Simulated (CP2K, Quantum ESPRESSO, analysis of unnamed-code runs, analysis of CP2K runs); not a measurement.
# Levels of Sn_Si in SiO2 (P3_121), rung by rung (CP2K), part 2 of 2

Question: at which Fermi levels does Sn_Si in SiO2 (P3_121) change its charge, and how much of the answer depends on the basis and the functional? The model is a cell of 72 host atoms with 1 Si taken out and 1 Sn put in.

CP2K 2026.2; CP2K Gaussian and plane waves DFT, PBEsol, SR-DZVP basis, GTH potentials; charged supercells in a uniform background, point-charge correction with alignment at far sites; energies and band edges count from a defect-free reference that was run again at each level.

So far. Step 2 (Band edges): The gap at this level is 6.62 eV. The plane-wave run of the sampling test gives 5.89 eV with the same functional, on its own k-points and positions; whether basis, potentials, k-points or positions make the difference was not traced.

### Step 3. Relaxing each charge state (continued)

Level of this step: CP2K Gaussian and plane waves DFT, PBEsol, SR-DZVP basis, GTH potentials; relaxation of all atoms of a defect supercell at fixed charge in a uniform background (CP2K).

Step by step:

| step | energy less that of the first step (eV) |
| --- | --- |
| 0 | 0.0000 |
| 1 | -1.9581 |
| 2 | -2.9085 |
| 3 | -3.0586 |
| 4 | -3.1467 |
| 5 | -3.1748 |
| 6 | -3.1928 |
| 7 | -3.2083 |
| 8 | -3.2238 |
| 9 | -3.2359 |
| 10 | -3.2466 |
| 11 | -3.2447 |
| 12 | -3.2581 |
| 13 | -3.2630 |
| 14 | -3.2650 |
| 15 | -3.2659 |
| 16 | -3.2671 |
| 17 | -3.2677 |
| 18 | -3.2683 |

The atoms that moved most (Å, the mean shift of all atoms taken out):

| atom | dx | dy | dz | length |
| --- | --- | --- | --- | --- |
| O32 | -0.472 | 0.301 | -0.115 | 0.572 |
| O30 | -0.354 | -0.362 | 0.006 | 0.507 |
| O69 | 0.182 | -0.062 | 0.378 | 0.424 |
| O63 | 0.160 | 0.050 | -0.342 | 0.381 |
| O8 | -0.035 | 0.268 | -0.213 | 0.344 |
| O28 | -0.020 | 0.318 | -0.066 | 0.326 |
| O34 | -0.035 | -0.249 | 0.195 | 0.318 |
| Si22 | -0.103 | -0.206 | 0.112 | 0.256 |

Neighbours of Sn24 at the end:

| atom | distance (Å) |
| --- | --- |
| O30 | 2.055 |
| O32 | 2.067 |
| O63 | 2.071 |
| O69 | 2.077 |
| Si57 | 3.213 |
| Si20 | 3.221 |
| Si55 | 3.252 |
| Si22 | 3.263 |

Energies on the run's own zero. States near gap, by row:

| spin | k | band | energy (eV) | filled by count |
| --- | --- | --- | --- | --- |
| up | 0 | 189 | 1.83 | 1 |
| up | 0 | 190 | 1.845 | 1 |
| up | 0 | 191 | 1.94 | 1 |
| up | 0 | 192 | 2.059 | 1 |
| up | 0 | 193 | 5.605 | 1 |
| up | 0 | 194 | 8.283 | 0 |
| up | 0 | 195 | 8.99 | 0 |
| up | 0 | 196 | 9.02 | 0 |
| up | 0 | 197 | 9.256 | 0 |
| down | 0 | 188 | 1.612 | 1 |
| down | 0 | 189 | 1.908 | 1 |
| down | 0 | 190 | 1.949 | 1 |
| down | 0 | 191 | 2.038 | 1 |
| down | 0 | 192 | 2.142 | 1 |
| down | 0 | 193 | 6.202 | 0 |
| down | 0 | 194 | 8.317 | 0 |
| down | 0 | 195 | 9.16 | 0 |
| down | 0 | 196 | 9.291 | 0 |

Spin density in the ac plane at fractional y = 0.500, through the centre, with atoms of Si and Sn within 0.45 Å of it.

Values in units of 1e-2 e/Å³, 13 rows by 16 columns, each cell a mean:
```
0.0 0.0 0.0 0.0 0.0 0.0 0.0 0.0 0.0 0.1 0.1 0.1 0.0 0.0 0.0 0.0
0.0 0.0 0.0 0.0 0.0 0.1 0.1 0.1 0.0 0.3 0.7 0.2 0.0 0.0 0.0 0.0
0.0 0.0 0.0 0.0 0.1 0.4 1.2 1.4 0.7 3.5 0.3 0.1 0.0 0.0 0.0 0.0
0.0 0.0 0.0 0.0 0.2 1.2 4.1 3.3 2.6 1.3 0.1 0.0 0.0 0.0 0.0 0.0
0.0 0.0 0.0 0.0 0.2 1.4 3.8 1.3 2.8 2.6 0.4 0.1 0.0 0.0 0.0 0.0
0.0 0.0 0.0 0.0 0.1 0.5 2.2 3.1 1.3 2.3 0.2 0.0 0.0 0.0 0.0 0.0
0.0 0.0 0.0 0.0 0.0 0.1 0.3 0.2 0.2 1.1 0.2 0.1 0.0 0.0 0.0 0.0
0.0 0.0 0.0 0.0 0.0 0.0 0.0 0.0 0.0 0.1 0.2 0.1 0.0 0.0 0.0 0.0
0.0 0.0 0.0 0.0 0.0 0.0 0.0 0.0 0.0 0.0 0.0 0.0 0.0 0.0 0.0 0.0
0.0 0.0 0.0 0.0 0.0 0.0 0.0 0.0 0.0 0.0 0.0 0.0 0.0 0.0 0.0 0.0
0.0 0.0 0.0 0.0 0.0 0.0 0.0 0.0 0.0 0.0 0.0 0.0 0.0 0.0 0.0 0.0
0.0 0.0 0.0 0.0 0.0 0.0 0.0 0.0 0.0 0.0 0.0 0.0 0.0 0.0 0.0 0.0
0.0 0.0 0.0 0.0 0.0 0.0 0.0 0.0 0.0 0.0 0.0 0.0 0.0 0.0 0.0 0.0
```
Columns run along a (9.8 Å), rows up along c (10.9 Å). Atoms in or near the plane, at fractional coordinates: Si at (0.48, 0.17), Sn at (0.48, 0.67), Si at (0.99, 0.17), Si at (0.99, 0.67).

Valence density in the ac plane at fractional y = 0.500, through the centre, with atoms of Si and Sn within 0.45 Å of it. It is the smooth field of the valence electrons, not physical close to the nuclei.

Values in e/Å³, 13 rows by 16 columns, each cell a mean:
```
0.1 0.1 0.1 0.0 0.0 0.0 0.0 0.0 0.1 0.1 0.1 0.0 0.0 0.0 0.0 0.0
0.1 0.2 0.1 0.0 0.0 0.0 0.0 0.0 0.2 0.8 0.4 0.1 0.0 0.0 0.0 0.0
0.7 1.6 0.5 0.1 0.0 0.0 0.1 0.1 0.5 2.0 1.0 0.1 0.0 0.0 0.1 0.2
0.6 0.9 0.3 0.0 0.0 0.1 0.2 0.1 0.2 0.3 0.2 0.0 0.0 0.1 0.3 0.3
0.3 0.4 0.1 0.0 0.0 0.1 0.2 0.0 0.1 0.2 0.1 0.0 0.0 0.1 0.3 0.2
0.8 1.6 0.5 0.1 0.0 0.1 0.1 0.2 0.4 1.1 0.6 0.1 0.0 0.1 0.2 0.3
0.3 0.6 0.2 0.0 0.0 0.0 0.0 0.1 0.4 1.6 0.8 0.1 0.0 0.0 0.0 0.1
0.0 0.1 0.0 0.0 0.0 0.0 0.0 0.0 0.1 0.1 0.1 0.0 0.0 0.0 0.0 0.0
0.3 0.7 0.3 0.0 0.0 0.0 0.0 0.1 0.3 0.4 0.2 0.0 0.0 0.0 0.0 0.1
0.8 1.6 0.5 0.1 0.0 0.1 0.2 0.3 0.8 1.2 0.3 0.0 0.0 0.1 0.2 0.3
0.2 0.4 0.1 0.0 0.0 0.1 0.3 0.1 0.3 0.4 0.1 0.0 0.0 0.1 0.3 0.1
0.6 1.0 0.3 0.0 0.0 0.1 0.3 0.3 0.6 0.8 0.2 0.0 0.0 0.1 0.2 0.3
0.6 1.4 0.5 0.1 0.0 0.0 0.1 0.1 0.5 1.0 0.3 0.0 0.0 0.0 0.1 0.1
```
Columns run along a (9.8 Å), rows up along c (10.9 Å). Atoms in or near the plane, at fractional coordinates: Si at (0.48, 0.17), Sn at (0.48, 0.67), Si at (0.99, 0.17), Si at (0.99, 0.67).

The states that were run, at the zone centre alone, on 1 thread of Arm Neoverse V1, shared host:

| charge | moment (μB) | outcome | structures computed | largest displacement of a host atom from its site (Å) | lowest empty less highest filled level (eV) |
| --- | --- | --- | --- | --- | --- |
| 0 | 0 | converged | 22 | 0.36 | 4.59 |
| +1 | 1 | not converged | - | - | - |
| −1 | 1 | converged | 19 | 0.55 | 0.60 |

Against the host's sites the lattice moves most at charge −1 (0.55 Å); the smallest move among the states is 0.36 Å.

### Step 4. Corrections and levels

A charged cell interacts with its images and the background. The point-charge term, screened by the static dielectric constant, takes that out, and the potential far from the defect is aligned with the host's. Chemical potentials: O (O2 molecule), Si (diamond) and Sn (alpha-Sn (diamond)), run alike.

By state, in eV; the first energy still holds the atoms taken out or put in:

| charge | moment (μB) | energy over the host, electrons at the valence top | point-charge term | potential shift at far sites | its spread | correction |
| --- | --- | --- | --- | --- | --- | --- |
| −1 | 1 | 21.558 | 0.449 | 0.122 | 0.069 | 0.327 |
| 0 | 0 | 17.166 | 0.000 | - | - | 0.000 |

Potentials at atomic sites for charge −1, some of the atoms; distances and the model charge refer to the site on which the defect was built:

| atom | distance from that site (Å) | potential less the host's (eV) | point-charge model (eV) |
| --- | --- | --- | --- |
| O63 | 2.018 | 2.155 | 0.670 |
| Si22 | 3.260 | 0.351 | 0.138 |
| O43 | 4.110 | 0.296 | -0.033 |
| O66 | 4.228 | -0.021 | -0.030 |
| O51 | 4.403 | -0.028 | -0.078 |
| O31 | 4.612 | 0.129 | -0.073 |
| Si58 | 4.916 | -0.063 | -0.119 |
| Si6 | 5.412 | -0.020 | -0.118 |
| O16 | 5.818 | -0.084 | -0.180 |
| O50 | 6.452 | -0.126 | -0.231 |
| Si5 | 7.323 | -0.091 | -0.231 |

Over the charge states the far sites scatter by a standard deviation of up to 0.07 eV about the model once its mean shift is taken off, which is the uncertainty of the alignment.

Limit set by the element alone; other compounds of these elements are not counted. Chemical potentials from the elements' reference states: O 0.00 eV, Si -8.13 eV, Sn 0.00 eV. Formation energy by charge state (O-rich; gap 6.62 eV):

| charge | at valence top (eV) | at conduction bottom (eV) | correction included (eV) |
| --- | --- | --- | --- |
| 0 | -3.09 | -3.09 | 0.00 |
| −1 | 1.63 | -5.00 | 0.33 |

```csv
Fermi level (eV),lowest formation energy (eV)
0.00,-3.09
0.60,-3.09
1.20,-3.09
1.80,-3.09
2.41,-3.09
3.01,-3.09
3.62,-3.09
4.22,-3.09
4.82,-3.19
5.42,-3.79
6.02,-4.39
6.62,-5.00
```

Limit set by the element alone; other compounds of these elements are not counted. Chemical potentials from the elements' reference states: Si 0.00 eV, O -4.07 eV, Sn 0.00 eV. Formation energies (Si-rich), with the Fermi level at the valence top and at the conduction bottom (gap 6.62 eV):

| charge | at valence top (eV) | at conduction bottom (eV) | correction included (eV) |
| --- | --- | --- | --- |
| 0 | 5.04 | 5.04 | 0.00 |
| −1 | 9.76 | 3.14 | 0.33 |

Fermi level (eV), lowest formation energy (eV) and a bar from the least value:
```
     0.00       5.04 ##############################
     0.60       5.04 ##############################
     1.20       5.04 ##############################
     1.80       5.04 ##############################
     2.41       5.04 ##############################
     3.01       5.04 ##############################
     3.62       5.04 ##############################
     4.22       5.04 ##############################
     4.82       4.94 ############################
     5.42       4.34 ###################
     6.02       3.74 #########
     6.62       3.14
```

So at this level: (0/−1) at 4.72 eV (4.39 without the correction), in a gap of 6.62 eV. At the zone centre alone a defect band is sampled at one point, which in cells of this size can move these levels by tenths of an eV or more.

### Step 5. CP2K, HSE06, UZH-DZVP, ADMM, Γ

PBEsol makes the gap too small and spreads bound carriers. HSE06 mixes in exact exchange, which the auxiliary density matrix method (ADMM) makes affordable here, with the basis and potentials made for hybrids (UZH-DZVP); a short PBE run supplies the starting orbitals and screens the integrals. The structures are kept, so only the electrons respond.

Input file defect.inp:

```
&GLOBAL
  PROJECT defect
  RUN_TYPE ENERGY
  PRINT_LEVEL LOW
&END GLOBAL
&FORCE_EVAL
  METHOD QS
  &DFT
    BASIS_SET_FILE_NAME BASIS_MOLOPT_UZH
    BASIS_SET_FILE_NAME BASIS_ADMM_UZH
    POTENTIAL_FILE_NAME POTENTIAL_UZH
    UKS T
    MULTIPLICITY 2
    CHARGE -1
    &AUXILIARY_DENSITY_MATRIX_METHOD
      ADMM_TYPE ADMM2
      EXCH_CORRECTION_FUNC PBEX
    &END AUXILIARY_DENSITY_MATRIX_METHOD
    WFN_RESTART_FILE_NAME start-RESTART.wfn
    &MGRID
      CUTOFF 500
      REL_CUTOFF 45
      NGRIDS 5
    &END MGRID
    &QS
      METHOD GPW
      MIN_PAIR_LIST_RADIUS -1
      EPS_DEFAULT 1.0E-10
    &END QS
    &SCF
      SCF_GUESS RESTART
      EPS_SCF 1.0E-6
      MAX_SCF 16
      &OT ON
        MINIMIZER DIIS
        PRECONDITIONER FULL_SINGLE_INVERSE
        ENERGY_GAP 0.001
      &END OT
      &OUTER_SCF ON
        EPS_SCF 1.0E-6
        MAX_SCF 12
      &END OUTER_SCF
    &END SCF
    &XC
      &XC_FUNCTIONAL
        &HYB_GGA_XC_HSE06
        &END HYB_GGA_XC_HSE06
      &END XC_FUNCTIONAL
      &HF
        FRACTION 0.25
        &SCREENING
          EPS_SCHWARZ 1.0E-6
          SCREEN_ON_INITIAL_P T
        &END SCREENING
        &MEMORY
          MAX_MEMORY 1265
        &END MEMORY
        &INTERACTION_POTENTIAL
          POTENTIAL_TYPE SHORTRANGE
          OMEGA 0.11
        &END INTERACTION_POTENTIAL
      &END HF
    &END XC
    &PRINT
      &MULLIKEN ON
        &EACH
          QS_SCF 0
          GEO_OPT 0
          CELL_OPT 0
          MD 0
        &END EACH
        ADD_LAST NUMERIC
      &END MULLIKEN
      &MO_CUBES ON
        NHOMO 8
        NLUMO 5
        WRITE_CUBE F
        &EACH
          QS_SCF 0
          GEO_OPT 0
          CELL_OPT 0
          MD 0
        &END EACH
        ADD_LAST NUMERIC
      &END MO_CUBES
      &E_DENSITY_CUBE ON
        STRIDE 2 2 2
        &EACH
          QS_SCF 0
          GEO_OPT 0
          CELL_OPT 0
          MD 0
        &END EACH
        ADD_LAST NUMERIC
      &END E_DENSITY_CUBE
      &V_HARTREE_CUBE ON
        STRIDE 2 2 2
        &EACH
          QS_SCF 0
          GEO_OPT 0
          CELL_OPT 0
          MD 0
        &END EACH
        ADD_LAST NUMERIC
      &END V_HARTREE_CUBE
    &END PRINT
  &END DFT
  &SUBSYS
    &CELL
      A 9.8299324000 0.0000000000 0.0000000000
      B 0.0000000000 8.5129712000 0.0000000000
      C 0.0000000000 0.0000000000 10.8626022000
      PERIODIC XYZ
    &END CELL
    &COORD
      Si  1.3089510000 2.2430310000 0.0181100000
      Si  3.8134160000 6.5582570000 -0.0104520000
[... 21 atom lines left out ...]
      Sn  4.6727760000 4.2958500000 7.2398240000
[... 5 atom lines left out ...]
      O   3.4901610000 2.7155650000 7.8134850000
[... 1 atom line left out ...]
      O   3.3422020000 5.7383240000 6.5897520000
[... 22 atom lines left out ...]
      Si  6.3106540000 2.2400570000 5.3243530000
[... 7 atom lines left out ...]
      O   5.8850380000 3.7440170000 5.6538070000
[... 5 atom lines left out ...]
      O   5.8996650000 4.7531610000 8.8525110000
[... 2 atom lines left out ...]
      O   7.7250560000 2.4890030000 10.2721180000
    &END COORD
    &KIND Si
      BASIS_SET DZVP-MOLOPT-PBE0-GTH-q4
      POTENTIAL GTH-PBE0-q4
      BASIS_SET AUX_FIT admm-dz-q4
    &END KIND
    &KIND O
      BASIS_SET DZVP-MOLOPT-PBE0-GTH-q6
      POTENTIAL GTH-PBE0-q6
      BASIS_SET AUX_FIT admm-dz-q6
    &END KIND
    &KIND Sn
      BASIS_SET DZVP-MOLOPT-PBE0-GTH-q4
      POTENTIAL GTH-PBE0-q4
      BASIS_SET AUX_FIT admm-dz-q4
    &END KIND
    &PRINT
      &ATOMIC_COORDINATES ON
      &END ATOMIC_COORDINATES
      &CELL ON
      &END CELL
    &END PRINT
  &END SUBSYS
  &PRINT
    &FORCES ON
    &END FORCES
  &END PRINT
&END FORCE_EVAL
```

Input file start.inp:

```
&GLOBAL
  PROJECT start
  RUN_TYPE ENERGY
  PRINT_LEVEL LOW
&END GLOBAL
&FORCE_EVAL
  METHOD QS
  &DFT
    BASIS_SET_FILE_NAME BASIS_MOLOPT_UZH
    BASIS_SET_FILE_NAME BASIS_ADMM_UZH
    POTENTIAL_FILE_NAME POTENTIAL_UZH
    UKS T
    MULTIPLICITY 2
    CHARGE -1
    &MGRID
      CUTOFF 500
      REL_CUTOFF 45
      NGRIDS 5
    &END MGRID
    &QS
      METHOD GPW
      EPS_DEFAULT 1.0E-10
    &END QS
    &SCF
      SCF_GUESS ATOMIC
      EPS_SCF 1.0E-4
      MAX_SCF 16
      &OT ON
        MINIMIZER DIIS
        PRECONDITIONER FULL_ALL
        ENERGY_GAP 0.001
      &END OT
      &OUTER_SCF ON
        EPS_SCF 1.0E-4
        MAX_SCF 12
      &END OUTER_SCF
    &END SCF
    &XC
      &XC_FUNCTIONAL PBE
      &END XC_FUNCTIONAL
    &END XC
    &PRINT
      &MULLIKEN ON
        &EACH
          QS_SCF 0
          GEO_OPT 0
          CELL_OPT 0
          MD 0
        &END EACH
        ADD_LAST NUMERIC
      &END MULLIKEN
      &MO_CUBES ON
        NHOMO 8
        NLUMO 5
        WRITE_CUBE F
        &EACH
          QS_SCF 0
          GEO_OPT 0
          CELL_OPT 0
          MD 0
        &END EACH
        ADD_LAST NUMERIC
      &END MO_CUBES
    &END PRINT
  &END DFT
  &SUBSYS
    &CELL
      A 9.8299324000 0.0000000000 0.0000000000
      B 0.0000000000 8.5129712000 0.0000000000
      C 0.0000000000 0.0000000000 10.8626022000
      PERIODIC XYZ
    &END CELL
    &COORD
      Si  1.3089510000 2.2430310000 0.0181100000
      Si  3.8134160000 6.5582570000 -0.0104520000
[... 21 atom lines left out ...]
      Sn  4.6727760000 4.2958500000 7.2398240000
[... 5 atom lines left out ...]
      O   3.4901610000 2.7155650000 7.8134850000
[... 1 atom line left out ...]
      O   3.3422020000 5.7383240000 6.5897520000
[... 22 atom lines left out ...]
      Si  6.3106540000 2.2400570000 5.3243530000
[... 7 atom lines left out ...]
      O   5.8850380000 3.7440170000 5.6538070000
[... 5 atom lines left out ...]
      O   5.8996650000 4.7531610000 8.8525110000
[... 2 atom lines left out ...]
      O   7.7250560000 2.4890030000 10.2721180000
    &END COORD
    &KIND Si
      BASIS_SET DZVP-MOLOPT-PBE0-GTH-q4
      POTENTIAL GTH-PBE0-q4
    &END KIND
    &KIND O
      BASIS_SET DZVP-MOLOPT-PBE0-GTH-q6
      POTENTIAL GTH-PBE0-q6
    &END KIND
    &KIND Sn
      BASIS_SET DZVP-MOLOPT-PBE0-GTH-q4
      POTENTIAL GTH-PBE0-q4
    &END KIND
    &PRINT
      &ATOMIC_COORDINATES ON
      &END ATOMIC_COORDINATES
      &CELL ON
      &END CELL
    &END PRINT
  &END SUBSYS
  &PRINT
    &FORCES ON
    &END FORCES
  &END PRINT
&END FORCE_EVAL
```

Launch:

```bash
$ OMP_NUM_THREADS=1 cp2k.psmp -i start.inp -o start.out
$ OMP_NUM_THREADS=1 cp2k.psmp -i defect.inp -o defect.out
```

Numbers of over 12 decimals in the logs are rounded to 6 here.

The program printed:

```text
CP2K| version string:                                       CP2K version 2026.2
 CP2K| Input file name                                                defect.inp

[...]
GLOBAL| Basis set file name                                    BASIS_MOLOPT_UZH
 GLOBAL| Potential file name                                       POTENTIAL_UZH
[...]
GLOBAL| Project name                                                     defect
 GLOBAL| Run type                                                         ENERGY
[...]
GLOBAL| Total number of message passing processes                             1
 GLOBAL| Number of threads for this process                                    1
[...]
CELL| Volume [angstrom^3]:                                           909.003532
 CELL| Vector a [angstrom]:       9.830     0.000     0.000   |a| =     9.829932
 CELL| Vector b [angstrom]:       0.000     8.513     0.000   |b| =     8.512971
 CELL| Vector c [angstrom]:       0.000     0.000    10.863   |c| =    10.862602
 CELL| Angle (b,c), alpha [degree]:                                    90.000000
 CELL| Angle (a,c), beta  [degree]:                                    90.000000
 CELL| Angle (a,b), gamma [degree]:                                    90.000000
 CELL| Numerically orthorhombic:                                             YES
 CELL| Periodicity                                                           XYZ

[...]
TOTAL NUMBERS AND MAXIMUM NUMBERS

  Total number of            - Atomic kinds:                                   3
                             - Atoms:                                         72
                             - Shell sets:                                    72
[...]
Mulliken Population Analysis

 #  Atom  Element  Kind  Atomic population (alpha,beta) Net charge  Spin moment
       1     Si       1         1.345827     1.345140     1.309032     0.000687
       2     Si       1         1.335309     1.333367     1.331324     0.001941
       3     Si       1         1.345834     1.345045     1.309120     0.000789
[...]
71     O        2         3.343270     3.343225    -0.686496     0.000045
      72     O        2         3.334718     3.334769    -0.669487    -0.000051
 # Total charge and spin      193.000000   192.000000    -1.000000     1.000000

 !-----------------------------------------------------------------------------!

  Eigenvalues of the occupied subspace spin            1
 ---------------------------------------------
      -0.76564788     -0.74905247     -0.74780121     -0.74760579
      -0.74738169     -0.74500399     -0.74450096     -0.73792830
      -0.73260902     -0.73069019     -0.73009435     -0.72840139
[...]
0.18769282
 Fermi Energy [eV] :    5.107381

  Eigenvalues of the occupied subspace spin            2
 ---------------------------------------------
[...]
Fermi Energy [eV] :    1.038803

  Using OT eigensolver for additional unoccupied orbitals spin            1
  Lowest Eigenvalues of the unoccupied subspace spin            1
 -----------------------------------------------------
 OT| Eigensolver reached convergence in 103 iterations
       0.31337618      0.34727498      0.35086935      0.36131870
       0.37384034

  Using OT eigensolver for additional unoccupied orbitals spin            2
  Lowest Eigenvalues of the unoccupied subspace spin            2
 -----------------------------------------------------
 OT| Eigensolver reached convergence in 79 iterations
       0.24736689      0.31642042      0.36068232      0.36637744
       0.36954406

 HOMO - LUMO gap [eV] :    3.420018
 HOMO - LUMO gap [eV] :    5.692392

 ENERGY| Total FORCE_EVAL ( QS ) energy [hartree]           -866.614842
[key lines of the parts left out:]
Total energy:                                              -866.614842
```

By state, in eV; the first energy still holds the atoms taken out or put in:

| charge | moment (μB) | energy over the host, electrons at the valence top | point-charge term | potential shift at far sites | its spread | correction |
| --- | --- | --- | --- | --- | --- | --- |
| −1 | 1 | 23.111 | 0.449 | 0.116 | 0.067 | 0.333 |
| 0 | 0 | 17.258 | 0.000 | - | - | 0.000 |

Against the first level the gap goes from 6.62 to 7.93 eV, and the level that moves most, (0/−1), from 4.72 to 6.19 eV; counted from the conduction bottom it moves by 0.16 eV, so it follows the conduction band more closely, by this count alone (no common zero is set between the two levels of method).

### Step 6. Side by side

Gap and levels in eV, each above its own valence top:

| level of method | gap | (0/−1) | runs |
| --- | --- | --- | --- |
| CP2K, PBEsol, SR-DZVP, Γ | 6.62 | 4.72 | relaxations |
| CP2K, HSE06, UZH-DZVP, ADMM, Γ | 7.93 | 6.19 | single points |

### Step 7. Outcome

```
gap of the host (CP2K, PBEsol)                    : 6.62 eV
gap with HSE06                                    : 7.93 eV
level (0/minus 1), CP2K, PBEsol, SR-DZVP, Γ       : 4.72 eV above the valence top
level (0/minus 1), CP2K, HSE06, UZH-DZVP, ADMM, Γ : 6.19 eV above the valence top
```

**Reading.** At the level trusted most (CP2K, HSE06, UZH-DZVP, ADMM, Γ) the charge changes at 6.19 eV (0/−1) above the valence top, in a gap of 7.93 eV. Charge +1 was not obtained at that level, so the range of the outermost state is not bounded on that side. HSE06, with its own basis and potentials, opens the gap by 1.31 eV, and the levels move by 1.47 eV against the valence top; a relaxation under the hybrid, not done here, would move them further. CP2K warns that the screened exchange reaches further than half the cell and that total energies may suffer; neither this nor the small auxiliary basis was tested against a larger cell or plane waves, so the hybrid's gap and levels are rough. Not obtained: charge +1 with moment 1 μB (not converged). Only the charges −1 and 0 were placed; others may be stable too. Compounds of Sn with the host's elements are not counted; they lower the chemical potential of the dopant and raise these formation energies. With its standard share of exact exchange, a screened hybrid still makes the gap of so wide-gap an insulator too small, which bears on the distance of the levels from both edges. Limits: sampling at the zone centre alone can move energies of charged and open-shell states by tenths of an eV or more in cells of this size; the images are only 8.5 Å apart; where a gas molecule sets a chemical potential or the host's formation energy, its binding is uncorrected; spin–orbit coupling, which can matter with heavy atoms, is left out.

[Logs are printed without paths, hosts, clocks, repeated set-up lines and the standing remarks that a program may print on its own settings, such as how far it seeks lower states.]

[Hosts, paths, dates, database ids (printed as entryN), source tags and the programs' standing remarks are cut or masked in the printed files.]

[For some hosts the program warned that the k-mesh of the response run may be too coarse for force constants and the static dielectric constant; such warnings are not shown here.]

[Charge tables in the logs are Mulliken or Hirshfeld populations, whose sizes and signs can differ; where basis functions stand at a vacancy, SIESTA counts their charge against the missing atom's valence.]

[In relaxation paths of CP2K, step 0 can be the structure after the first move, since the trajectory file begins there, and the last row can be the final structure solved once more.]

[This study's Quantum ESPRESSO runs used version 7.5.]
